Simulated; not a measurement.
# SiO2 (I2_12_12_1): the G0W0 gap against the k mesh

Aim: the G0W0 gap of SiO2 (I2_12_12_1) on a series of meshes, at fixed bands and cutoff.

Method: G0W0 on LDA, plane waves, PAW; PAW set soft_1.

### 1. The structure

The structure is orthorhombic, space group I2_12_12_1 (No. 24). Conventional cell: a = 4.115 Å, b = 4.420 Å, c = 15.572 Å, α = 90.00°, β = 90.00°, γ = 90.00°. Si has 4 O at 1.62 to 1.63 Å nearest. Nearest to Si lie 4 O at 1.62 to 1.64 Å. O has 2 Si at 1.62 to 1.63 Å nearest. Nearest to O lie 2 Si at 1.62 Å. O has 2 Si at 1.64 Å nearest. Farther neighbours and most contacts between anions are not listed.

Geometry: measured cell, ions relaxed with LDA. The runs that relaxed it are not among those shown.

### 2. The 2×2×2 mesh

G0W0 replaces the xc potential by the self-energy, built once from these orbitals. Only a window of levels is corrected, while the sums run over the empty bands that the input names. This step takes PAW set soft_1 files.

Contents of input.yaml:

```yaml
crystal:
  lattice:
    - [-2.0577, 2.21005, 7.7862]
    - [2.0577, -2.21005, 7.7862]
    - [2.0577, 2.21005, -7.7862]
  atoms:
    - { symbol: Si, position: [0.5607868973, 0.8107868973, 0.75] }
    - { symbol: Si, position: [0.9392131027, 0.6892131027, 0.25] }
    - { symbol: Si, position: [0.8127622467, 0.0627622467, 0.75] }
    - { symbol: Si, position: [0.6872377533, 0.4372377533, 0.25] }
    - { symbol: O, position: [0.7002343136, 0.367965519, 0.8113341253] }
    - { symbol: O, position: [0.0566313938, 0.8889001883, 0.6886658747] }
    - { symbol: O, position: [0.7997656864, 0.6110998117, 0.6677312054] }
    - { symbol: O, position: [0.4433686062, 0.132034481, 0.8322687946] }
    - { symbol: O, position: [0.25, 0.5792044113, 0.3292044113] }
    - { symbol: O, position: [0.75, 0.9207955887, 0.1707955887] }
    - { symbol: O, position: [0.5629544324, 0.75, 0.3129544324] }
    - { symbol: O, position: [0.9370455676, 0.25, 0.1870455676] }
kpoints:
  mp_grid: { grid: [2, 2, 2] }
hamiltonian:
  xc: lda
  pseudopotentials: { kind: paw, paw: { folder: soft_1 }, xc_functional: pbe }
scf:
  occupations: { method: fixed }
gw:
  n_empty_bands: 321
  ecut_chi: 100
  qp_bands: [v4, c4]
  qp_kpoints: band_edges
  screening: { model: contour_deformation }
```

The run is started by

```console
$ dft run input.yaml --threads 3 --pin off --max-ram 92160MiB --backend cuda --events-out ev --progress --plain --runs-dir out --devices 1 --max-vram 13GiB
```

Numbers of over 12 decimals in the logs are rounded to 6 here.

Log:

```text
GPUs: using 1 of 1 available (devices: 1).
Engine: dft, x86_64-unknown-linux-gnu
Pseudopotentials: kind: paw
Pseudopotential: Si, paw, valence charge 4, recommended cutoff 420 eV (normal), soft_1/Si.paw
Pseudopotential: O, paw, valence charge 6, recommended cutoff 420 eV (normal), soft_1/O.paw
Functional definition: SPW92
  exchange = slater_x
  correlation = pw_c
device memory: the entry about to start is reckoned to put 4.2 GiB on a device that reports 44.3 GiB free (of which the cap on the GPU budget leaves the run 13.0 GiB)
GPU FFT provider: cuFFT
GPU libraries: cuBLAS 13.8.2, cuFFT 12.4.0, cuSOLVER 12.3.4
Crystal: 12 atoms, lattice volume = 141.635 Å³
Basis set: ecut = 420 eV, 2739 PW (Γ)
Bands: 44, of which v1, the nominal top of the filled ones, is band 32 counted from 1 (31 counted from 0)
Symmetry: 4 space group operations
Space group: I212121 (ITA 24), of the structure as read, at distance tolerance 5.2e-5 Å
k-points: 5 of 8
Non-local potential: Si, projectors of the file, l = 0: 2, l = 1: 2, l = 2: 1
Non-local potential: O, projectors of the file, l = 0: 2, l = 1: 2, l = 2: 1
PAW form: soft (Blöchl's): semilocal exchange-correlation on the pseudo side does not see the compensation charge
PAW frozen core: Si, regenerated for the run's functional, and the local potential with it (the file was generated under x = pbe(κ = 0.804, μ = 0.219515), c = pbe(β = 0.066725))
PAW frozen core: O, regenerated for the run's functional, and the local potential with it (the file was generated under x = pbe(κ = 0.804, μ = 0.219515), c = pbe(β = 0.066725))
PAW one-centre angular grid: Si, 110 points (default); XC on 64 Gauss nodes
PAW one-centre angular grid: O, 110 points (default); XC on 64 Gauss nodes
Initial density: superposition of atomic densities (chi_scale 0.1, normalization cell, long waves kept (reshape's long-wave potential 0.04 eV rms))
Initial wavefunctions: pseudopotential atomic-orbital guess
GPU buffer pool allocated for 216000 grid points (all kernels)
GPU transforms: local potential and band sums: pruned to the plane-wave sphere, on 60×60×60
Functional: x = slater, c = lda
SCF iter   1: F=—  HF=-6894.849370 eV  |F-HF|=—  |Δ(HF+E_count)|=         —  Δρ=1.24e-1  dr2=1.94e1  ethr=3.10e-3  ⟨swp⟩=5.0  Hψ=906  notcnv=0  defer=47
preconditioner: auto → Resta (q_TF=auto, 2.390 Å⁻¹)  ε∞=3.0  [insulator: Δε(μ)=6.776 eV  Ē_g=17.674 eV  n_scr=32 (ndim 8)  ℏωp=25.0 eV  f_vac=0.007  ε∞_Penn≈3.0]
SCF iter   2: F=—  HF=-6889.396050 eV  |F-HF|=—  |Δ(HF+E_count)|=    5.45e0  Δρ=4.34e-2  dr2=1.26e0  ethr=3.10e-3  ⟨swp⟩=3.4  Hψ=473  notcnv=0  defer=49
SCF iter   3: F=—  HF=-6889.107022 eV  |F-HF|=—  |Δ(HF+E_count)|=   2.89e-1  Δρ=2.05e-2  dr2=3.51e-1  ethr=1.97e-3  ⟨swp⟩=2.0  Hψ=205  notcnv=0  defer=48
SCF iter   4: F=—  HF=-6889.024278 eV  |F-HF|=—  |Δ(HF+E_count)|=   8.27e-2  Δρ=1.60e-3  dr2=3.00e-3  ethr=5.49e-4  ⟨swp⟩=2.8  Hψ=335  notcnv=0  defer=50
SCF iter   5: F=—  HF=-6889.025710 eV  |F-HF|=—  |Δ(HF+E_count)|=   1.43e-3  Δρ=8.23e-4  dr2=6.74e-4  ethr=4.69e-6  ⟨swp⟩=2.6  Hψ=347  notcnv=0  defer=50
SCF iter   6: F=—  HF=-6889.025615 eV  |F-HF|=—  |Δ(HF+E_count)|=   9.46e-5  Δρ=3.22e-4  dr2=1.08e-4  ethr=1.05e-6  ⟨swp⟩=2.0  Hψ=356  notcnv=0  defer=50
SCF iter   7: F=—  HF=-6889.025598 eV  |F-HF|=—  |Δ(HF+E_count)|=   1.69e-5  Δρ=4.80e-5  dr2=2.91e-6  ethr=1.69e-7  ⟨swp⟩=2.0  Hψ=327  notcnv=0  defer=41
SCF iter   8: F=—  HF=-6889.025599 eV  |F-HF|=—  |Δ(HF+E_count)|=   7.18e-7  Δρ=2.41e-5  dr2=6.05e-7  ethr=4.55e-9  ⟨swp⟩=2.0  Hψ=345  notcnv=0  defer=28
SCF iter   9: F=-6889.025599 eV  HF=-6889.025599 eV  |F-HF|=7.36e-9  |Δ(HF+E_count)|=   8.78e-8  Δρ=5.79e-6  dr2=4.19e-8  ethr=1.56e-10  ⟨swp⟩=15.4  Hψ=1378  notcnv=0
SCF 1 converged in 9 iterations: F = -6889.025599 eV  dr2 = 4.19e-8
[...]
device memory: the entry about to start is reckoned to put 5.3 GiB on a device that reports 49.8 GiB free (of which the cap on the GPU budget leaves the run 13.0 GiB)
NSCF: frozen V_eff on 5 k-points
[...]
device memory: the entry about to start is reckoned to put 4.4 GiB on a device that reports 49.3 GiB free (of which the cap on the GPU budget leaves the run 13.0 GiB)
NSCF: frozen V_eff on 5 k-points
G₀W₀ screening: q 1/5
[... further progress lines ...]
device memory: the entry about to start is reckoned to put 1.3 GiB on a device that reports 46.8 GiB free (of which the cap on the GPU budget leaves the run 13.0 GiB)
NSCF: frozen V_eff on 1 k-points
device memory: the entry about to start is reckoned to put 1.3 GiB on a device that reports 46.8 GiB free (of which the cap on the GPU budget leaves the run 13.0 GiB)
NSCF: frozen V_eff on 1 k-points
device memory: the entry about to start is reckoned to put 1.3 GiB on a device that reports 46.7 GiB free (of which the cap on the GPU budget leaves the run 13.0 GiB)
NSCF: frozen V_eff on 1 k-points
device memory: the entry about to start is reckoned to put 1.3 GiB on a device that reports 46.4 GiB free (of which the cap on the GPU budget leaves the run 13.0 GiB)
NSCF: frozen V_eff on 1 k-points
SCF converged after 9 iterations
Free energy (F): -6889.025599 eV
Harris-Foulkes:  -6889.025599 eV  (|F-HF|=7.36e-9)
Internal energy: -6889.025599 eV  (E = F + TS)
E sigma→0 (E₀):  -6889.025599 eV
Fermi energy:    2.737904 eV
--- Per-component energies (eV) ---
  E_band       = -249.318946
  E_kinetic    = 1546.641938
  E_local      = -3756.199069  (includes V_loc(G=0)·N_el)
  E_nonlocal   = 527.861998
  E_hartree    = 1364.825761
  E_xc         = -792.086208
  E_vxc        = -923.028620  (∫ρ·V_xc dr)
  E_paw        = -3162.562802  (= ΣΔE_a)
  E_vpaw       = -374.255349  (= ΣTr[D̂ρ^β])
  E_aug_tail   = 0.006753  (compensation charges beyond the density's cutoff)
  E_ewald      = -2618.626666
  E_core_change = 1.112695  (= ΣΔE_core)
  E_smearing   = -0.000000  (= −TS)
  E_closure    = -0.000000  (closes the sum)
  Σ components = -6889.025599   (vs F -6889.025599, Δ=0.00e0)
--- Band table (eV; the first three rows and the last of 5) ---
  k-point 0: bands = [... 28 lower, 2.3691, 2.5450, 2.5832, 2.6911, 8.1367, 10.2745, 10.3631, 11.1329, ... 8 higher]
  k-point 1: bands = [... 28 lower, 2.4280, 2.5381, 2.6999, 2.7379, 11.0266, 11.0710, 11.9940, 12.1147, ... 8 higher]
  k-point 2: bands = [... 28 lower, 2.3467, 2.4267, 2.5947, 2.7334, 10.7760, 10.8460, 11.2544, 11.5852, ... 8 higher]
  k-point 4: bands = [... 28 lower, 2.3883, 2.5398, 2.5604, 2.7112, 8.9639, 9.6917, 10.1055, 10.5733, ... 8 higher]
--- G₀W₀: contour deformation, 5 samples at zero and on the imaginary axis and 1 off it, 8 q-points, 321 empty bands' worth ---
  eigenvalues of the whole cell's RPA ε∞ on this k-mesh (on a slab, of 1 + 4πα/V) = 2.3515, 2.6526, 2.6812; static W/v taken at q = 0 is 0.397903
  gw.qp_kpoints: band_edges: 5 of 5 stored k-points solved, in 1 pass; an edge of the gap read off the rows below is read off those points alone
    ik  band        ε_KS         Σx   Σc(E_QP)       V_xc       Z   E_QP_lin       E_QP  E_QP is
     0    29      2.3691   -26.3189     4.5355   -20.3502  0.7987     0.9165     0.9359  root
     0    30      2.5450   -26.4590     4.4924   -20.5539  0.8008     1.1143     1.1323  root
     0    31      2.5832   -26.6094     4.5507   -20.6771  0.7987     1.1841     1.2018  root
     0    32      2.6911   -26.6217     4.4868   -20.7637  0.8001     1.3029     1.3198  root
     0    33      8.1367    -8.8668    -3.7133   -14.1851  0.8547     9.7570     9.7417  root
     0    34     10.2745    -6.1079    -3.9087   -11.7255  0.8556    12.0027    11.9833  root
     0    35     10.3631    -8.2628    -3.9660   -14.1780  0.8420    12.3400    12.3124  root
     0    36     11.1329    -8.2667    -3.9520   -14.0620  0.8447    13.0015    12.9760  root
     1    29      2.4280   -26.5761     4.5024   -20.6807  0.7994     1.0172     1.0350  root
     1    30      2.5381   -26.7776     4.5049   -20.8942  0.7999     1.1425     1.1597  root
     1    31      2.6999   -26.7262     4.4997   -20.8699  0.7997     1.3266     1.3433  root
     1    32      2.7379   -26.8042     4.5111   -20.9412  0.7994     1.3695     1.3860  root
     1    33     11.0266    -8.7954    -4.2578   -15.0844  0.8440    13.0887    13.0578  root
     1    34     11.0710    -8.5940    -4.2399   -14.8443  0.8443    13.1118    13.0814  root
[...]
4    32      2.7112   -26.7249     4.5003   -20.8637  0.8003     1.3337     1.3503  root
     4    33      8.9639    -9.2816    -3.7067   -14.7120  0.8482    10.7069    10.6876  root
     4    34      9.6917    -9.4101    -3.7648   -14.9194  0.8484    11.4561    11.4361  root
     4    35     10.1055    -8.3404    -3.8625   -14.1145  0.8441    12.0424    12.0171  root
     4    36     10.5733    -7.1667    -3.8633   -12.8438  0.8512    12.4089    12.3871  root
```

Wall time 8.2 s (1 × NVIDIA H100 80GB HBM3 (shared by 6 runs) with 3 threads of AMD EPYC 7R13 (Zen 3), shared host); peak memory 1.2 GiB; 9.8 s of CPU time.

Numbers from this step:

| Property | Result |
| --- | --- |
| bands summed | 353 |
| RPA ε∞ on this mesh (eigenvalues) | 2.352, 2.653, 2.681 |
| plane waves in the screening matrix | 325 |
| q-points in the mesh | 8 |
| G0W0 gap on the mesh | 8.356 eV |
| k of the valence top | 0, 0, -0.5 |
| k of the conduction bottom | 0, 0, 0 |
| starting gap on the mesh | 5.399 eV |
| Z at the valence top | 0.7994 |
| Z at the conduction bottom | 0.8547 |
| least direct G0W0 gap on the computed points | 8.422 eV |

The gap on the mesh goes from 5.40 eV to 8.36 eV, a correction of +2.96 eV. Between the two edge states, bare exchange in place of the xc potential would open the gap by 11.18 eV, and correlation takes back 8.22 eV.

### 3. The 4×4×4 mesh

Only the mesh changes. It samples the long-range screening, which converges on its own terms.

Edit input.yaml of step 2 so:

```diff
@@ -19,3 +19,3 @@
 kpoints:
-  mp_grid: { grid: [2, 2, 2] }
+  mp_grid: { grid: [4, 4, 4] }
 hamiltonian:
```

Log:

```text
GPUs: using 1 of 1 available (devices: 1).
[...]
GPU FFT provider: cuFFT
GPU libraries: cuBLAS 13.8.2, cuFFT 12.4.0, cuSOLVER 12.3.4
Crystal: 12 atoms, lattice volume = 141.635 Å³
Basis set: ecut = 420 eV, 2739 PW (Γ)
Bands: 44, of which v1, the nominal top of the filled ones, is band 32 counted from 1 (31 counted from 0)
[... 1 set-up line as in the run before ...]
[...]
k-points: 18 of 64 (time reversal used)
[...]
GPU buffer pool allocated for 216000 grid points (all kernels)
[...]
SCF iter   1: F=—  HF=-6894.859217 eV  |F-HF|=—  |Δ(HF+E_count)|=         —  Δρ=1.24e-1  dr2=1.94e1  ethr=3.10e-3  ⟨swp⟩=5.0  Hψ=3238  notcnv=0  defer=154
[...]
SCF iter   9: F=-6889.045908 eV  HF=-6889.045908 eV  |F-HF|=1.00e-8  |Δ(HF+E_count)|=   1.53e-7  Δρ=7.36e-6  dr2=6.85e-8  ethr=1.56e-10  ⟨swp⟩=15.2  Hψ=4972  notcnv=0
SCF 1 converged in 9 iterations: F = -6889.045908 eV  dr2 = 6.85e-8
[...]
0    29      2.3663   -26.2453     4.4759   -20.3506  0.8002     0.9292     0.9476  root
     0    30      2.5430   -26.4064     4.4465   -20.5536  0.8023     1.1194     1.1367  root
     0    31      2.5802   -26.5544     4.5057   -20.6773  0.7997     1.1918     1.2088  root
     0    32      2.6885   -26.5671     4.4409   -20.7644  0.8014     1.3104     1.3266  root
     0    33      8.1358    -8.9534    -3.6343   -14.1852  0.8573     9.7472     9.7333  root
     0    34     10.2741    -6.1686    -3.8413   -11.7260  0.8582    12.0082    11.9901  root
     0    35     10.3624    -8.2860    -3.9288   -14.1782  0.8437    12.3525    12.3258  root
     0    36     11.1313    -8.3367    -3.8757   -14.0630  0.8478    13.0051    12.9819  root
[...]
17    33      8.9631    -9.3644    -3.6286   -14.7124  0.8508    10.7002    10.6825  root
    17    34      9.6902    -9.4868    -3.6892   -14.9203  0.8512    11.4527    11.4345  root
    17    35     10.1046    -8.3649    -3.8242   -14.1147  0.8458    12.0545    12.0302  root
    17    36     10.5727    -7.1879    -3.8250   -12.8433  0.8530    12.4240    12.4030  root
[key lines of the parts left out:]
SCF converged after 9 iterations
Free energy (F): -6889.045908 eV
Fermi energy:    2.735069 eV
```

It took 70 s on 1 × NVIDIA H100 80GB HBM3 (shared by 6 runs) with 3 threads; peak memory 1.7 GiB.

Numbers from this step:

```yaml
bands_summed: 353
rpa_eps_infinity_on_this_mesh_eigenvalues: 2.337, 2.604, 2.670
plane_waves_in_the_screening_matrix: 325
q_points_in_the_mesh: 64
g0w0_gap_on_the_mesh: 8.345 eV
k_of_the_valence_top: 0, 0, -0.5
k_of_the_conduction_bottom: 0, 0, 0
starting_gap_on_the_mesh: 5.401 eV
z_at_the_valence_top: 0.8006
z_at_the_conduction_bottom: 0.8573
least_direct_g0w0_gap_on_the_computed_points: 8.407 eV
```

Against the run with 2×2×2 mesh, 321 empty bands, screening to 100 eV, PAW set soft_1 files, the gap moves by −0.011 eV.

### 4. The 6×6×6 mesh

Edit input.yaml of step 3 so:

```diff
@@ -19,3 +19,3 @@
 kpoints:
-  mp_grid: { grid: [4, 4, 4] }
+  mp_grid: { grid: [6, 6, 6] }
 hamiltonian:
```

Log:

```text
GPUs: using 1 of 1 available (devices: 1).
[...]
GPU FFT provider: cuFFT
GPU libraries: cuBLAS 13.8.2, cuFFT 12.4.0, cuSOLVER 12.3.4
Crystal: 12 atoms, lattice volume = 141.635 Å³
Basis set: ecut = 420 eV, 2739 PW (Γ)
Bands: 44, of which v1, the nominal top of the filled ones, is band 32 counted from 1 (31 counted from 0)
[... 1 set-up line as in the run before ...]
[...]
k-points: 46 of 216 (time reversal used)
[...]
0    36     11.1313    -8.3427    -3.8702   -14.0630  0.8480    13.0044    12.9813  root
[...]
45    33      8.9631    -9.3740    -3.6211   -14.7124  0.8510    10.6980    10.6805  root
    45    34      9.6903    -9.4955    -3.6821   -14.9203  0.8514    11.4509    11.4329  root
    45    35     10.1046    -8.3680    -3.8211   -14.1147  0.8458    12.0546    12.0303  root
    45    36     10.5727    -7.1905    -3.8217   -12.8433  0.8531    12.4247    12.4037  root
[key lines of the parts left out:]
SCF converged after 9 iterations
Free energy (F): -6889.045684 eV
Fermi energy:    2.735113 eV
```

The job ended after 6.9 min (1 × NVIDIA H100 80GB HBM3 (shared by 6 runs) with 3 threads; peak memory 2.9 GiB).

This step gave:

| Property | Result |
| --- | --- |
| bands summed | 353 |
| RPA ε∞ on this mesh (eigenvalues) | 2.337, 2.603, 2.670 |
| plane waves in the screening matrix | 325 |
| G0W0 gap on the mesh | 8.340 eV |
| k of the valence top | 0, 0, -0.5 |
| k of the conduction bottom | 0, 0, 0 |
| starting gap on the mesh | 5.401 eV |
| least direct G0W0 gap on the computed points | 8.402 eV |

Against the run with 4×4×4 mesh, 321 empty bands, screening to 100 eV, PAW set soft_1 files, the gap moves by −0.004 eV.

### 5. The meshes together

Times are wall times on 1 × NVIDIA H100 80GB HBM3 (shared by 6 runs) with 3 threads of AMD EPYC 7R13 (Zen 3), shared host, good to a factor of about two.

| mesh | points | irreducible | start (eV) | G0W0 (eV) | shift (eV) | RPA ε∞ (mean) | time |
| --- | --- | --- | --- | --- | --- | --- | --- |
| 2×2×2 | 8 | 5 | 5.399 | 8.356 | +2.957 | 2.56 | 8.2 s |
| 4×4×4 | 64 | 18 | 5.401 | 8.345 | +2.944 | 2.54 | 70 s |
| 6×6×6 | 216 | 46 | 5.401 | 8.340 | +2.939 | 2.54 | 6.9 min |

### 6. Outcome

```yaml
2x2x2: 8.356 eV (shift +2.957)
4x4x4: 8.345 eV (shift +2.944)
6x6x6: 8.340 eV (shift +2.939)
settings: LDA start, 321 empty bands, 100 eV
```

In words: The shift is +2.96 eV on 2×2×2 and +2.94 eV on 6×6×6; the last step moves it by −0.004 eV. The RPA ε∞ (mean) ranges from 2.54 to 2.56 and ends at 2.54. From 8 to 216 points the time grows 50-fold. Bands and cutoff are modest here, so the values stand off the basis limit.

[Paths, hosts, dates, memory and timing lines, banners, echoed tables and standing remarks are left out of the program output.]

[Logs are printed without paths, hosts, clocks, repeated set-up lines and the standing remarks that a program may print on its own settings, such as how far it seeks lower states.]

[Runs of the session that timed out or met a known fault of the program may be left out.]

[Cells called generated may have been cut or substituted from an entry of the Crystallography Open Database or the Materials Project.]

[Hosts, paths, dates, database ids (printed as entryN), source tags and the programs' standing remarks are cut or masked in the printed files.]
